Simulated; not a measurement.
# Collinear magnetic orders of RbMnF3

Aim: find out whether RbMnF3 carries moments, and which collinear order costs least.

Method: LDA with U = 4 eV on Mn d; plane-wave spin-polarised DFT, collinear, default PAW files, self-consistent single point.

**1. Set-up**

The structure is cubic, space group Pm-3m (No. 221). Conventional cell: a = 4.232 Å, b = 4.232 Å, c = 4.232 Å, α = 90.00°, β = 90.00°, γ = 90.00°. Nearest to Rb lie 12 F at 2.99 Å. Nearest to Mn lie 6 F at 2.12 Å. Nearest to F lie 2 Mn at 2.12 Å and 4 Rb at 2.99 Å. Farther neighbours and most contacts between anions are not listed.

**2. Start 1: ferro +**

A self-consistent run from these starting moments shows which magnetic state they lead to.

All moments start parallel, the simplest order.

input.yaml

```yaml
crystal:
  lattice:
    - [4.23247214, 0.0, 0.0]
    - [0.0, 4.23247214, 0.0]
    - [0.0, 0.0, 4.23247214]
  atoms:
    - { symbol: Rb, position: [0.0, 0.0, 0.0] }
    - { symbol: Mn, position: [0.5, 0.5, 0.5], spin: 4.5 }
    - { symbol: F, position: [0.5, 0.0, 0.5] }
    - { symbol: F, position: [0.5, 0.5, 0.0] }
    - { symbol: F, position: [0.0, 0.5, 0.5] }
magnetization:
  spin_polarized: true
kpoints:
  mp_grid: { grid: [6, 6, 6] }
hamiltonian:
  xc: lda
  hubbard:
    sites: [{ species: Mn, l: d, u_eff: 4.0 }]
    projectors: ortho-atomic
scf:
  occupations: { method: fermi_dirac, width: 0.1 }
checkpoint:
  write: ground.run
  compress: false
  write_wavefunctions: false
  write_every: 100000
output:
  write_density: true
  write_potential: true
  elf: true
  volumetric_format: npy
```

On the command line:

```console
> dft run input.yaml --threads 4 --pin off --max-ram 8192MiB --backend cpu --events-out ev --progress --plain --runs-dir out
```

Numbers of over 12 decimals in the logs are rounded to 6 here.

Log:

```text
Engine: dft, aarch64-unknown-linux-gnu
Pseudopotentials: kind: paw
Pseudopotential: Rb, paw, valence charge 9, recommended cutoff 420 eV (normal), Rb.paw
Pseudopotential: Mn, paw, valence charge 15, recommended cutoff 420 eV (normal), Mn.paw
Pseudopotential: F, paw, valence charge 7, recommended cutoff 420 eV (normal), F.paw
Functional definition: SPW92
  exchange = slater_x
  correlation = pw_c
Crystal: 5 atoms, lattice volume = 75.820 Å³
Basis set: ecut = 420 eV, 1503 PW (Γ)
Bands: 30, of which v1, the nominal top of the filled ones, is band 23 counted from 1 (22 counted from 0)
Symmetry: 48 space group operations
Space group: Pm-3m (ITA 221), of the structure as read, at distance tolerance 4.2e-5 Å
Magnetic group: BNS 221.92 (UNI 1594), of the structure as read, at distance tolerance 4.2e-5 Å
k-points: 20 of 216
Non-local potential: Rb, projectors of the file, l = 0: 3, l = 1: 2, l = 2: 2
Non-local potential: Mn, projectors of the file, l = 0: 3, l = 1: 2, l = 2: 3, l = 3: 1
Non-local potential: F, projectors of the file, l = 0: 2, l = 1: 2, l = 2: 1
PAW form: soft (Blöchl's): semilocal exchange-correlation on the pseudo side does not see the compensation charge
PAW frozen core: Rb, regenerated for the run's functional, and the local potential with it (the file was generated under x = pbe(κ = 0.804, μ = 0.219515), c = pbe(β = 0.066725))
PAW frozen core: Mn, regenerated for the run's functional, and the local potential with it (the file was generated under x = pbe(κ = 0.804, μ = 0.219515), c = pbe(β = 0.066725))
PAW frozen core: F, regenerated for the run's functional, and the local potential with it (the file was generated under x = pbe(κ = 0.804, μ = 0.219515), c = pbe(β = 0.066725))
PAW one-centre angular grid: Rb, 110 points (default); XC on 64 Gauss nodes
PAW one-centre angular grid: Mn, 590 points (default); XC on 64 Gauss nodes
PAW one-centre angular grid: F, 110 points (default); XC on 64 Gauss nodes
Initial density: superposition of atomic densities (chi_scale 0.1, normalization cell, long waves kept (reshape's long-wave potential 0.00 eV rms))
Starting moments: Σ|m| = 4.5 μB on 1 of 5 sites
Initial wavefunctions: pseudopotential atomic-orbital guess
Functional: x = slater, c = lda
SCF iter   1: F=—  HF=-9412.268384 eV  |F-HF|=—  |Δ(HF+E_count)|=         —  Δρ=4.13e-1 (↑1.77e-1 ↓4.13e-1)  dr2=2.46e2  dr2_m=1.37e1  M=1.874 μB ∫|m|=1.874 μB  β_m=0.30  ethr=3.10e-3  ⟨swp⟩=6.2  Hψ=5184  notcnv=0
preconditioner: auto → Kerker (q_TF=auto, 2.501 Å⁻¹)  [metal: Δε(μ)=0.008 eV  Ē_g=12.709 eV  σ=0.100 eV  W_gap=0.02  n_scr=18 (ndim 8)  ℏωp=25.2 eV  f_vac=0.004  D(μ)=9.96/eV (n_scr^D=146)]
spin=Collinear: Kerker preconditioning applied to the charge; magnetization (m = ρ↑ − ρ↓) channel mixes plain (no charge-response kernel on spin).
SCF iter   2: F=—  HF=-9397.220371 eV  |F-HF|=—  |Δ(HF+E_count)|=    1.50e1  Δρ=9.76e-2 (↑5.70e-2 ↓9.76e-2)  dr2=6.26e0  dr2_m=1.71e0  M=5.000 μB ∫|m|=5.000 μB  β_m=1.00  ethr=3.10e-3  ⟨swp⟩=4.0  Hψ=3890  notcnv=0  defer=41
preconditioner: auto → Resta (q_TF=auto, 2.501 Å⁻¹)  ε∞=4.7  [insulator: Δε(μ)=0.492 eV  Ē_g=11.868 eV  σ=0.100 eV  W_gap=0.68  n_scr=18 (ndim 8)  ℏωp=23.0 eV  f_vac=0.001  D(μ)=0.03/eV (n_scr^D=0)  ε∞_Penn≈4.7]
spin=Collinear: Resta preconditioning applied to the charge; magnetization (m = ρ↑ − ρ↓) channel mixes plain (no charge-response kernel on spin).
SCF iter   3: F=—  HF=-9395.817958 eV  |F-HF|=—  |Δ(HF+E_count)|=    1.40e0  Δρ=3.74e-2 (↑2.88e-2 ↓3.74e-2)  dr2=1.94e0  dr2_m=3.47e-2  M=5.000 μB ∫|m|=5.002 μB  β_m=1.00  ethr=3.10e-3  ⟨swp⟩=3.3  Hψ=2885  notcnv=0  defer=42
SCF iter   4: F=—  HF=-9396.059175 eV  |F-HF|=—  |Δ(HF+E_count)|=   2.41e-1  Δρ=1.81e-2 (↑1.81e-2 ↓9.97e-3)  dr2=3.05e-1  dr2_m=7.03e-2  M=5.000 μB ∫|m|=5.002 μB  β_m=0.30  ethr=3.10e-3  ⟨swp⟩=3.5  Hψ=2840  notcnv=0  defer=56
Mixer restart at iter 4: flushing history
spin-set hold released at iteration 4 (site moments contracting): the magnetisation degrees of freedom join the quasi-Newton model from the next iteration; the mixer history was flushed
SCF iter   5: F=—  HF=-9396.281277 eV  |F-HF|=—  |Δ(HF+E_count)|=   2.22e-1  Δρ=8.35e-3 (↑8.35e-3 ↓6.59e-3)  dr2=1.02e-1  dr2_m=2.57e-2  M=5.000 μB ∫|m|=5.001 μB  β_m=0.55  ethr=6.78e-4  ⟨swp⟩=2.6  Hψ=2266  notcnv=0  defer=43
SCF iter   6: F=—  HF=-9396.558213 eV  |F-HF|=—  |Δ(HF+E_count)|=   2.77e-1  Δρ=4.51e-3 (↑4.51e-3 ↓3.16e-3)  dr2=2.88e-2  dr2_m=4.55e-3  M=5.000 μB ∫|m|=5.001 μB  β_m=0.58  ethr=2.26e-4  ⟨swp⟩=2.4  Hψ=2337  notcnv=0  defer=43
SCF iter   7: F=—  HF=-9396.559382 eV  |F-HF|=—  |Δ(HF+E_count)|=   1.17e-3  Δρ=1.10e-3 (↑1.10e-3 ↓1.00e-3)  dr2=4.31e-3  dr2_m=2.01e-4  M=5.000 μB ∫|m|=5.001 μB  β_m=0.79  ethr=6.41e-5  ⟨swp⟩=2.1  Hψ=2272  notcnv=0  defer=57
SCF iter   8: F=—  HF=-9396.558336 eV  |F-HF|=—  |Δ(HF+E_count)|=   1.05e-3  Δρ=6.70e-4 (↑6.70e-4 ↓4.91e-4)  dr2=7.83e-4  dr2_m=4.62e-5  M=5.000 μB ∫|m|=5.001 μB  β_m=0.72  ethr=9.58e-6  ⟨swp⟩=2.5  Hψ=1914  notcnv=0  defer=57
SCF iter   9: F=—  HF=-9396.558037 eV  |F-HF|=—  |Δ(HF+E_count)|=   2.99e-4  Δρ=1.50e-4 (↑1.50e-4 ↓1.44e-4)  dr2=7.35e-5  dr2_m=3.31e-6  M=5.000 μB ∫|m|=5.001 μB  β_m=0.86  ethr=1.74e-6  ⟨swp⟩=2.0  Hψ=1819  notcnv=0  defer=57
SCF iter  10: F=—  HF=-9396.558012 eV  |F-HF|=—  |Δ(HF+E_count)|=   2.59e-5  Δρ=2.27e-5 (↑1.79e-5 ↓2.27e-5)  dr2=9.65e-7  dr2_m=9.77e-8  M=5.000 μB ∫|m|=5.001 μB  β_m=0.93  ethr=1.63e-7  ⟨swp⟩=2.3  Hψ=1781  notcnv=0  defer=57
SCF iter  11: F=—  HF=-9396.558012 eV  |F-HF|=—  |Δ(HF+E_count)|=   6.27e-7  Δρ=6.50e-6 (↑6.50e-6 ↓4.99e-6)  dr2=1.08e-7  dr2_m=1.44e-9  M=5.000 μB ∫|m|=5.001 μB  β_m=0.97  ethr=2.14e-9  ⟨swp⟩=2.4  Hψ=1904  notcnv=0  defer=57
SCF iter  12: F=-9396.558012 eV  HF=-9396.558012 eV  |F-HF|=1.21e-9  |Δ(HF+E_count)|=   4.19e-8  Δρ=2.09e-6 (↑2.09e-6 ↓9.60e-7)  dr2=3.56e-9  dr2_m=5.17e-10  M=5.000 μB ∫|m|=5.001 μB  ethr=2.22e-10  ⟨swp⟩=8.7  Hψ=4203  notcnv=0
SCF 1 converged in 12 iterations: F = -9396.558012 eV  dr2 = 3.56e-9
  greatest PAW one-centre occupation: 1.005 electrons in one spin orbital (limit 2), on the Mn atom at site 1 (counted from 0), in its partial waves of l = 1
SCF converged after 12 iterations
Magnetization: 5.0000 μB (25.0000 up, 20.0000 down)
Absolute magnetization: 5.0011 μB (∫|ρ↑−ρ↓|, with the PAW one-centre terms)
Spin contamination: 0.0032 ħ² per cell (⟨S²⟩ above its minimum at these occupations)
Per-site moments (μB) at R_I (Å): [(0.000443022, 1.234534), (4.219260, 0.872947378875), (0.055131, 0.872947378875), (0.055131, 0.872947378875), (0.055131, 0.872947378875)]
Free energy (F): -9396.558012 eV
Harris-Foulkes:  -9396.558012 eV  (|F-HF|=1.21e-9)
Internal energy: -9396.558012 eV  (E = F + TS)
E sigma→0 (E₀):  -9396.558012 eV
Entropy (-TS):   -0.000000 eV (-0.000 meV/atom)
Fermi energy:    7.487636 eV
--- Per-component energies (eV) ---
  E_band       = -495.263585
  E_kinetic    = 1106.113588
  E_local      = -4947.695623  (includes V_loc(G=0)·N_el)
  E_nonlocal   = 664.622497
  E_hartree    = 1911.276372
  E_xc         = -472.355428
  E_vxc        = -579.933605  (∫ρ·V_xc dr)
  E_hubbard    = 0.481036  (on-site DFT+U / exact-exchange correction)
  E_vhub       = -9.502052  (the Hubbard potential's part of the band-sum identity)
  E_paw        = -4336.561290  (= ΣΔE_a)
  E_vpaw       = -551.426763  (= ΣTr[D̂ρ^β])
  E_aug_tail   = 0.006005  (compensation charges beyond the density's cutoff)
  E_ewald      = -3323.440135
  E_core_change = 0.994967  (= ΣΔE_core)
  E_smearing   = -0.000000  (= −TS)
  E_closure    = 0.000000  (closes the sum)
  Σ components = -9396.558012   (vs F -9396.558012, Δ=0.00e0)
--- Band table (eV; the first three rows and the last of 40) ---
  k-point 0 ↑: bands = [... 19 lower, 2.4926, 2.5228, 2.5228, 2.5228, 3.1993, 3.1993, 8.6388, 12.2295, ... 3 higher]
  k-point 1 ↑: bands = [... 19 lower, 2.3941, 2.4966, 3.0373, 3.0373, 3.2006, 3.8227, 9.1322, 12.4557, ... 3 higher]
  k-point 2 ↑: bands = [... 19 lower, 2.3182, 2.5046, 3.2026, 3.4954, 3.4954, 4.4852, 10.3593, 12.7268, ... 3 higher]
  k-point 19 ↓: bands = [... 19 lower, 2.8638, 11.0954, 11.0954, 11.0954, 12.3452, 12.3452, 12.4675, 12.4675, ... 3 higher]
Occupation matrices written to <dir>
```

The job ended after 2.4 s (4 threads of Arm Neoverse V1, shared host; peak memory 0.44 GiB; 8.5 s of CPU time).

Reading the cycles: dr2 is the Hartree energy of the density residual (eV), the measure of convergence; HF is the Harris–Foulkes estimate of the energy, which meets the free energy F at convergence.

Site moment by atom:

```
atom  site moment (μB)
 Rb1              0.00
 Mn2              4.22
  F3              0.06
  F4              0.06
  F5              0.06
```

The run ends ferromagnetic, with moments up to 4.22 μB.

Spin density in the ac plane at fractional y = 0.500, with atoms of Mn and F within 0.2 Å of it.

Ten even steps from '_' (0.0 e/Å³) to '@' (8.4 e/Å³), each cell a mean:
```
____________________________
____________________________
____________________________
____________________________
______________..____________
__________..--++::__________
__________::##@@++..________
__________..++##--__________
____________..::..__________
____________________________
____________________________
____________________________
____________________________
____________________________
```
Columns run along a (4.2 Å), rows up along c (4.2 Å). Atoms in or near the plane, at fractional coordinates: Mn at (0.50, 0.50), F at (0.50, 0.00), F at (0.00, 0.50).

Valence density in the ac plane at fractional y = 0.500, with atoms of Mn and F within 0.2 Å of it. It is the smooth field of the valence electrons, not physical close to the nuclei.

Ten steps, logarithmic in the rise over the least value, from '_' (0 e/Å³) to '@' (25 e/Å³), each cell a mean:
```
________::++####**--..______
________..--++++==::..______
__________..::::::..________
....______..::::::..____....
==--......--==++==::....::--
##**--..::++%%%%##==::::==**
%%##==::--**@@@@%%++::::++##
##**--::::**%%@@%%==::::++##
++==::....==****++--....--++
::....____..::--::..____..::
__________..::::....________
________..::--==--..________
________..==**##**--..______
________::++##%%##==..______
```
Columns run along a (4.2 Å), rows up along c (4.2 Å). Atoms in or near the plane, at fractional coordinates: Mn at (0.50, 0.50), F at (0.50, 0.00), F at (0.00, 0.50).

ELF in the ac plane at fractional y = 0.500, with atoms of Mn and F within 0.2 Å of it. It is the smooth field of the valence electrons, not physical close to the nuclei.

Ten even steps from '_' (0.01) to '@' (0.88), each cell a mean:
```
______--##@@%%##%%%%++..____
______..==##%%%%%%##--______
::..____..--======::..____..
**++::____........____..--++
%%%%++....::==++==..__::##%%
%%%%##::..++##%%##==..==%%%%
++%%%%::::**@@@@%%++..==%%##
##%%##::::**%%@@##==..==%%%%
@@%%**::..--****++::..--##@@
##**--..__..::::....__..==##
--::____..::::::::..____..--
________--**##%%##++::______
______::**%%%%%%%%%%++..____
______--##@@##++%%%%**::____
```
Columns run along a (4.2 Å), rows up along c (4.2 Å). Atoms in or near the plane, at fractional coordinates: Mn at (0.50, 0.50), F at (0.50, 0.00), F at (0.00, 0.50).

**3. Start 2: antiferro q=(1/2,1/2,1/2) +−**

Wavevectors q are in fractions of the reciprocal vectors of the first cell as typed.

Now an order with opposed moments, at the same cutoff and smearing.

To compare like with like, the orbital state of the lowest run so far is carried over.

This order needs a doubled cell of 10 atoms.

input.yaml

```yaml
crystal:
  lattice:
    - [8.46494428, 0.0, 0.0]
    - [4.23247214, 4.23247214, 0.0]
    - [4.23247214, 0.0, 4.23247214]
  atoms:
    - { symbol: Rb, position: [0.0, 0.0, 0.0] }
    - { symbol: Rb, position: [0.5, 0.0, 0.0] }
    - { symbol: Mn, position: [0.75, 0.5, 0.5], spin: 4.5 }
    - { symbol: Mn, position: [0.25, 0.5, 0.5], spin: -4.5 }
    - { symbol: F, position: [0.0, 0.0, 0.5] }
    - { symbol: F, position: [0.5, 0.0, 0.5] }
    - { symbol: F, position: [0.0, 0.5, 0.0] }
    - { symbol: F, position: [0.5, 0.5, 0.0] }
    - { symbol: F, position: [0.5, 0.5, 0.5] }
    - { symbol: F, position: [0.0, 0.5, 0.5] }
magnetization:
  spin_polarized: true
kpoints:
  mp_grid: { grid: [3, 6, 6] }
hamiltonian:
  xc: lda
  hubbard:
    occupation_matrices:
      a1_more:
        matrix:
          - [0.9955, 0.0, 0.0, 0.0, 0.0]
          - [0.0, 0.998, 0.0, 0.0, 0.0]
          - [0.0, 0.0, 0.998, 0.0, 0.0]
          - [0.0, 0.0, 0.0, 0.9955, 0.0]
          - [0.0, 0.0, 0.0, 0.0, 0.998]
      a1_less:
        matrix:
          - [0.079, 0.0, 0.0, 0.0, 0.0]
          - [0.0, 0.0286, 0.0, 0.0, 0.0]
          - [0.0, 0.0, 0.0286, 0.0, 0.0]
          - [0.0, 0.0, 0.0, 0.079, 0.0]
          - [0.0, 0.0, 0.0, 0.0, 0.0286]
    sites:
      - { site: 2, l: d, u_eff: 4.0, starting_ns: [{ spin: up, occupation_matrix: a1_more }, { spin: down, occupation_matrix: a1_less }] }
      - { site: 3, l: d, u_eff: 4.0, starting_ns: [{ spin: up, occupation_matrix: a1_less }, { spin: down, occupation_matrix: a1_more }] }
    projectors: ortho-atomic
scf:
  occupations: { method: fermi_dirac, width: 0.1 }
  lower_state_search: "off"
checkpoint:
  write: ground.run
  compress: false
  write_wavefunctions: false
  write_every: 100000
```

Log:

```text
[...]
Crystal: 10 atoms, lattice volume = 151.639 Å³
Basis set: ecut = 420 eV, 2975 PW (Γ)
Bands: 60, of which v1, the nominal top of the filled ones, is band 45 counted from 1 (44 counted from 0)
Symmetry: 48 space group operations
[...]
k-points: 10 of 108
[...]
Starting moments: Σ|m| = 9 μB on 2 of 10 sites
Starting magnetic order: antiferromagnet; a translation exchanges its spin sublattices: spin-degenerate at every k-point
[...]
SCF iter   1: F=—  HF=-18824.699286 eV  |F-HF|=—  |Δ(HF+E_count)|=         —  Δρ=3.11e-1 (↑3.11e-1 ↓3.11e-1)  dr2=4.75e2  dr2_m=2.52e1  M=0.000 μB ∫|m|=2.441 μB  β_m=0.30  ethr=3.10e-3  ⟨swp⟩=6.3  Hψ=2391  notcnv=0  defer=10
[...]
SCF iter  12: F=-18793.176967 eV  HF=-18793.176967 eV  |F-HF|=3.49e-10  |Δ(HF+E_count)|=   1.39e-8  Δρ=1.09e-6 (↑1.09e-6 ↓1.09e-6)  dr2=3.71e-9  dr2_m=3.61e-10  M=0.000 μB ∫|m|=9.623 μB  ethr=9.95e-11  ⟨swp⟩=1.0  Hψ=1575  notcnv=0
SCF 1 converged in 12 iterations: F = -18793.176967 eV  dr2 = 3.71e-9
[...]
SCF converged after 12 iterations
an eigenvalue changed by more than its tolerance at an iteration that met the thresholds in force, so the SCF went on 1 time: the last check found none over its tolerance
Magnetization: 0.0000 μB (45.0000 up, 45.0000 down)
Absolute magnetization: 9.6273 μB (∫|ρ↑−ρ↓|, with the PAW one-centre terms)
[...]
Per-site moments (μB) at R_I (Å): [(-5.279106760711575e-16, 1.234534), (5.27910676071158e-16, 1.234534), (4.196370, 0.872947), (-4.196370, 0.872947), (1.0136807822088004e-16, 0.872947378875), (-1.0136807822088019e-16, 0.872947378875), (1.8562530288278753e-17, 0.872947378875), (-1.856253028827878e-17, 0.872947378875), (2.312365504026727e-16, 0.872947), (-1.6735094798469478e-16, 0.872947)]
Free energy (F): -18793.176967 eV
[...]
Internal energy: -18793.176967 eV  (E = F + TS)
E sigma→0 (E₀):  -18793.176967 eV
Fermi energy:    7.147022 eV
[...]
--- Specified on-site occupations, and those of the state reported ---
  electrons in the specified blocks: 10.4576 specified, 10.4886 found
  site 3 (l=d) ↑: largest change of an orbital's occupation 0.0065; electrons 0.2438 specified, 0.2591 found; spectral distance 0.0093
  site 2 (l=d) ↓: largest change of an orbital's occupation 0.0065; electrons 0.2438 specified, 0.2591 found; spectral distance 0.0093
[...]
Occupation matrices written to <dir>
```

The job ended after 2.9 s (4 threads; peak memory 0.69 GiB).

Site moment by atom:

```
atom  site moment (μB)
 Rb1              0.00
 Rb2              0.00
 Mn3              4.20
 Mn4             -4.20
  F5              0.00
  F6              0.00
  F7              0.00
  F8              0.00
  F9              0.00
 F10              0.00
```

The run ends antiferromagnetic, with moments up to 4.20 μB, 6.09 meV an atom below the first run in free energy.

**4. Start 3: antiferro q=(0,0,1/2) +−**

A self-consistent run from these starting moments shows which magnetic state they lead to.

The shells start from the occupation matrices of the lowest run so far, in the hope that the orders share one orbital state.

This order needs a doubled cell of 10 atoms.

This run holds the same structure in another cell (a 8.465 → 4.232 Å, b 5.986 → 4.232 Å, c 5.986 → 8.465 Å, α 60.0 → 90.0°, β 45.0 → 90.0°, γ 45.0 → 90.0°).

input.yaml

```yaml
crystal:
  lattice:
    - [4.23247214, 0.0, 0.0]
    - [0.0, 4.23247214, 0.0]
    - [0.0, 0.0, 8.46494428]
  atoms:
    - { symbol: Rb, position: [0.0, 0.0, 0.0] }
    - { symbol: Rb, position: [0.0, 0.0, 0.5] }
    - { symbol: Mn, position: [0.5, 0.5, 0.25], spin: 4.5 }
    - { symbol: Mn, position: [0.5, 0.5, 0.75], spin: -4.5 }
    - { symbol: F, position: [0.5, 0.0, 0.25] }
    - { symbol: F, position: [0.5, 0.0, 0.75] }
    - { symbol: F, position: [0.5, 0.5, 0.0] }
    - { symbol: F, position: [0.5, 0.5, 0.5] }
    - { symbol: F, position: [0.0, 0.5, 0.25] }
    - { symbol: F, position: [0.0, 0.5, 0.75] }
magnetization:
  spin_polarized: true
kpoints:
  mp_grid: { grid: [6, 6, 3] }
hamiltonian:
  xc: lda
  hubbard:
    occupation_matrices:
      a1_more:
        matrix:
          - [0.9944, 0.0, 0.0, 0.0, 0.0]
          - [0.0, 0.998, 0.0, 0.0, 0.0]
          - [0.0, 0.0, 0.998, 0.0, 0.0]
          - [0.0, 0.0, 0.0, 0.9944, 0.0]
          - [0.0, 0.0, 0.0, 0.0, 0.998]
      a1_less:
        matrix:
          - [0.0855, 0.0, 0.0, 0.0, 0.0]
          - [0.0, 0.0294, 0.0, 0.0, 0.0]
          - [0.0, 0.0, 0.0294, 0.0, 0.0]
          - [0.0, 0.0, 0.0, 0.0855, 0.0]
          - [0.0, 0.0, 0.0, 0.0, 0.0294]
    sites:
      - { site: 2, l: d, u_eff: 4.0, starting_ns: [{ spin: up, occupation_matrix: a1_more }, { spin: down, occupation_matrix: a1_less }] }
      - { site: 3, l: d, u_eff: 4.0, starting_ns: [{ spin: up, occupation_matrix: a1_less }, { spin: down, occupation_matrix: a1_more }] }
    projectors: ortho-atomic
scf:
  occupations: { method: fermi_dirac, width: 0.1 }
  lower_state_search: "off"
checkpoint:
  write: ground.run
  compress: false
  write_wavefunctions: false
  write_every: 100000
```

Log:

```text
[...]
Crystal: 10 atoms, lattice volume = 151.639 Å³
Basis set: ecut = 420 eV, 2965 PW (Γ)
Bands: 60, of which v1, the nominal top of the filled ones, is band 45 counted from 1 (44 counted from 0)
Symmetry: 16 space group operations
[...]
k-points: 20 of 108
[...]
Starting moments: Σ|m| = 9 μB on 2 of 10 sites
[...]
Free energy (F): -18793.138270 eV
[...]
Internal energy: -18793.138270 eV  (E = F + TS)
E sigma→0 (E₀):  -18793.138270 eV
Entropy (-TS):   -0.000000 eV (-0.000 meV/atom)
Fermi energy:    7.537992 eV
[...]
--- Specified on-site occupations, and those of the state reported ---
  electrons in the specified blocks: 10.4840 specified, 10.4726 found
[...]
Occupation matrices written to <dir>
[key lines of the parts left out:]
SCF converged after 13 iterations
Magnetization: 0.0000 μB (45.0000 up, 45.0000 down)
```

It took 5.5 s on 4 threads; peak memory 0.77 GiB.

Site moment by atom:

```
atom  site moment (μB)
 Rb1              0.00
 Rb2              0.00
 Mn3              4.21
 Mn4             -4.21
  F5              0.05
  F6             -0.05
  F7              0.00
  F8              0.00
  F9              0.05
 F10             -0.05
```

The run ends antiferromagnetic, with moments up to 4.21 μB, 2.22 meV an atom below the first run in free energy.

(Part 1 of 2 ends here.)

[Logs and program files are shortened in this print: banners, set-up blocks, solver, clock and traceback lines can be left out without a mark of their own.]

[Logs are printed without paths, hosts, clocks, repeated set-up lines and the standing remarks that a program may print on its own settings, such as how far it seeks lower states.]

[Hosts, paths, dates, database ids (printed as entryN), source tags and the programs' standing remarks are cut or masked in the printed files.]

[Where a cell is said to come from a database of computed structures, the database is the Materials Project.]
